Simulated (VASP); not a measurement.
# The gap of rocksalt MgS in an r²SCAN hybrid with exact-exchange share 1/ε∞, estimated from r²SCAN and PBE0

Magnesium sulfide in the rocksalt structure is a wide-gap insulator, and semilocal functionals place its gap too low. A hybrid functional opens the gap, but someone must choose how much exact exchange it contains. Taking the share from the crystal's own dielectric constant removes that free choice. The gap of such a hybrid built on r²SCAN can be estimated before running it, from three cheaper or more common calculations.

## From screening to a share of exchange

The starting point is the static GW self-energy, known as COHSEX:

Σ(r,r′) = −∑ᵥ φᵥ(r) φᵥ*(r′) W(r,r′) + ½ δ(r−r′) [W(r,r′) − v(r,r′)]

The sum runs over occupied states of one spin, v is the bare Coulomb interaction and W the screened one. The first term is exact exchange with W in place of v. At long range W tends to v/ε∞, where ε∞ is the electronic dielectric constant. The first approximation is to use this long-range factor at all distances, and to leave the rest to a semilocal functional:

E_xc = α E_x(exact) + (1 − α) E_x(semilocal) + E_c(semilocal), with α = 1/ε∞

With the orbitals held fixed, each band energy is linear in α, and so is the gap. Treating the self-consistent gap as linear is the second approximation.

At α = 1 no semilocal exchange is left. Hybrids built on PBE and on r²SCAN then differ only in their correlation. Neglecting that difference, the third approximation, gives both lines the same end point E₁:

E₁ = E_PBE + S_PBE, with S_PBE = [E_PBE(α_P) − E_PBE]/α_P

E_r(α) = E_r + α(E₁ − E_r)

The r²SCAN line starts higher and ends at the same place, so it is less steep than the PBE line by exactly its head start.

## The numbers

| quantity | symbol | value | unit | origin |
| --- | --- | --- | --- | --- |
| k-point mesh of the calculation | k | 5×5×5 | – | setting of the run |
| k meshes: PBE, r²SCAN, PBE hybrid | k' | 8×8×8; 8×8×8; 5×5×5 | – | settings of the runs |
| band edges (indirect gap): valence top, conduction bottom (fractional k) | k_v, k_c | (0, 0, 0), (0.5, 0.5, 0) | – | computed [1] |
| PBE gap | E_PBE | 2.776 | eV | computed [1] |
| share of exact exchange in the PBE hybrid | α_P | 0.25 | – | setting of the run |
| gap of that hybrid | E_PBE(α_P) | 4.488 | eV | computed [2] |
| r²SCAN gap (generalised Kohn-Sham) | E_r | 3.434 | eV | computed [3] |
| share in the r²SCAN hybrid, set to 1/ε∞ of a field-response run | α | 0.181 | – | setting of the run |

[1] Computed: VASP 6.6.1, plane waves and PAW, Kohn-Sham DFT, PBE.

[2] Computed: VASP 6.6.1, plane waves and PAW, Kohn-Sham DFT, PBE0.

[3] Computed: VASP 6.6.1, plane waves and PAW, Kohn-Sham DFT, r2SCAN.

The share corresponds to a dielectric constant of

ε∞ = 1/α = 1/0.181 = 5.52

The two PBE-based gaps fix the slope and the end point:

S_PBE = (4.488 eV − 2.776 eV)/0.25 = 6.848 eV

E₁ = 2.776 eV + 6.848 eV = 9.624 eV

The r²SCAN line and its gap at the chosen share follow:

S_r = 9.624 eV − 3.434 eV = 6.190 eV

E_r(α) = 3.434 eV + 0.181 × 6.190 eV = 4.554 eV

If the r²SCAN line is instead drawn parallel to the PBE line, the gap is

E_r′(α) = 3.434 eV + 0.181 × 6.848 eV = 4.673 eV

The PBE hybrid at the same share gives

E_PBE(α) = 2.776 eV + 0.181 × 6.848 eV = 4.015 eV

The head start can also be expressed as a share of exact exchange. The PBE hybrid reaches the plain r²SCAN gap at

α_eq = (3.434 eV − 2.776 eV)/6.848 eV = 0.096

| step | symbol | value | unit |
| --- | --- | --- | --- |
| dielectric constant behind the share | ε_∞ | 5.52 | – |
| slope of the PBE line | S_PBE | 6.848 | eV |
| gap at full exact exchange | E_1 | 9.624 | eV |
| slope of the r²SCAN line | S_r | 6.190 | eV |
| predicted gap | E_r(α) | 4.554 | eV |
| gap if PBE's slope were used | E_r'(α) | 4.673 | eV |
| gap of the PBE hybrid at the same share | E_PBE(α) | 4.015 | eV |
| share at which the PBE hybrid would reach the r²SCAN gap | α_eq | 0.096 | – |

## What can shift the estimate

**Correlation.** If the r²SCAN hybrid ends at E₁ + Δ instead of E₁, the predicted gap rises by αΔ. Should the whole head start of 0.658 eV come from correlation, Δ equals that head start and the lines are parallel. The two results are therefore limiting cases: head start entirely in exchange, or entirely in correlation. I expect exchange to dominate, which favours the lower value.

**Curvature.** Suppose both gaps contain the same quadratic term cα² and still share an end point. The PBE slope, taken between 0 and α_P, then includes cα_P. Carrying this through, the true gap minus the predicted one is

cα(α − α_P)

This is only about −0.01c, because the share used lies close to the share at which the PBE hybrid was run. Even a c of 1 or 2 eV hardly matters here, although it would make E₁ a poor value for the gap at full exact exchange.

**The k mesh.** The gap is indirect, from Γ to X. A Γ-centred 8×8×8 mesh contains X, but a 5×5×5 mesh does not. For both hybrids the band energies are therefore calculated at X as well, so that all the gaps refer to the same two band edges.

What remains is the slow convergence of unscreened exchange with the mesh. This error grows with the share of exact exchange. The PBE slope passes it on to the estimate, and an r²SCAN hybrid on the same 5×5×5 mesh carries it too, so it nearly cancels in the comparison.

## How near to measurement

The COHSEX argument sets the share but does not say which semilocal functional should supply the rest. At the same share, changing from PBE to r²SCAN moves the gap by 0.539 eV. An error of 10 per cent in ε∞ would add about 0.1 eV. Lattice vibrations, absent from the calculation, usually lower a measured gap by a rough 0.1 eV or more.

I therefore expect a measured indirect gap within about 0.5 eV of the estimate, on either side. An optical experiment may miss the weak indirect edge and report the larger direct gap, which is a different quantity.

## Committed values

For the self-consistent r²SCAN hybrid at α = 0.181 on the 5×5×5 mesh:

- **With the common end point: 4.55 ± 0.10 eV.** This is the value I prefer. The bar allows for part of the head start coming from correlation, and for some bending of the lines.
- **With PBE's slope: 4.67 ± 0.15 eV.** The bar is wider because this line assigns the whole head start to correlation, and I expect it to be too high.

## Against the self-consistent hybrid

| quantity | model | reference value | unit | model less reference |
| --- | --- | --- | --- | --- |
| predicted gap, against the self-consistent r²SCAN hybrid | 4.554 | 4.498 (a) | eV | +0.056 (+1.2 %) |
| with PBE's slope, same reference | 4.673 | 4.498 (a) | eV | +0.17 (+3.9 %) |

(a) Full calculation: VASP 6.6.1, plane waves and PAW, Kohn-Sham DFT, r2SCAN-EpsX.

The preferred value held: it is 0.056 eV too high, inside its bar of 0.10 eV. The value with PBE's slope failed, missing by 0.17 eV with a bar of 0.15 eV. I had called that value too high and still centred a bar on it.

One of my arguments fared worse than the preferred number. I treated the two lines as limiting cases, yet the reference lies below both. That bracket assumed that correlation could only add to r²SCAN's head start. It may also take some away, with exchange supplying more than the whole head start.

The k mesh is not a likely cause. Both hybrids use the same mesh, so the slow convergence of unscreened exchange nearly cancels, and all the gaps are taken between Γ and X.

An error of 0.056 eV at a share of 0.181 means that the end point used for the straight r²SCAN line is roughly 0.3 eV too high. Different correlation could cause it. So could unequal bending of the two lines as the orbitals relax, which my curvature estimate excluded by giving both the same quadratic term. The gaps used here are compatible with either cause.

## What the estimate is good for

The reference is a calculation, so the agreement supports the shortcut and not the hybrid's accuracy for real MgS. For a measured indirect gap I keep the margin of about 0.5 eV on either side of the estimate. A semilocal ε∞ is usually too large, which makes the share and the gap too small, but lattice vibrations, which lower the measured gap, work against this. An optical gap is lowered further by exciton binding.

The example supports this rule of thumb: **draw the r²SCAN line to the end point of the PBE line, not parallel to it, and allow for an error of about 0.1 eV.** One compound cannot show how widely that holds. The share should lie near that of the PBE hybrid, and every gap should be taken between the same two band edges. I would not carry the rule over to compounds with localised d or f states at the gap, where the orbitals can change strongly with the share.

Wall times in the study that this comes from, which may hold more runs than are used here (VASP, MgS, 2 atoms, cutoff 350 eV), all on 4 MPI ranks of Intel Xeon Platinum 8488C (Sapphire Rapids), shared host:

| run | level | k-mesh | wall time |
| --- | --- | --- | --- |
| relaxation of atoms | LDA | 8×8×8 | 1.8 s |
| SCF and bands | PBE | 8×8×8 | 5 s |
| SCF and bands | r2SCAN | 8×8×8 | 15 s |
| SCF and bands | PBE0 | 5×5×5 | 65 s |
| SCF and bands | – | 5×5×5 | 72 s |

[Starting structures of one or more of these runs were taken from the Crystallography Open Database.]
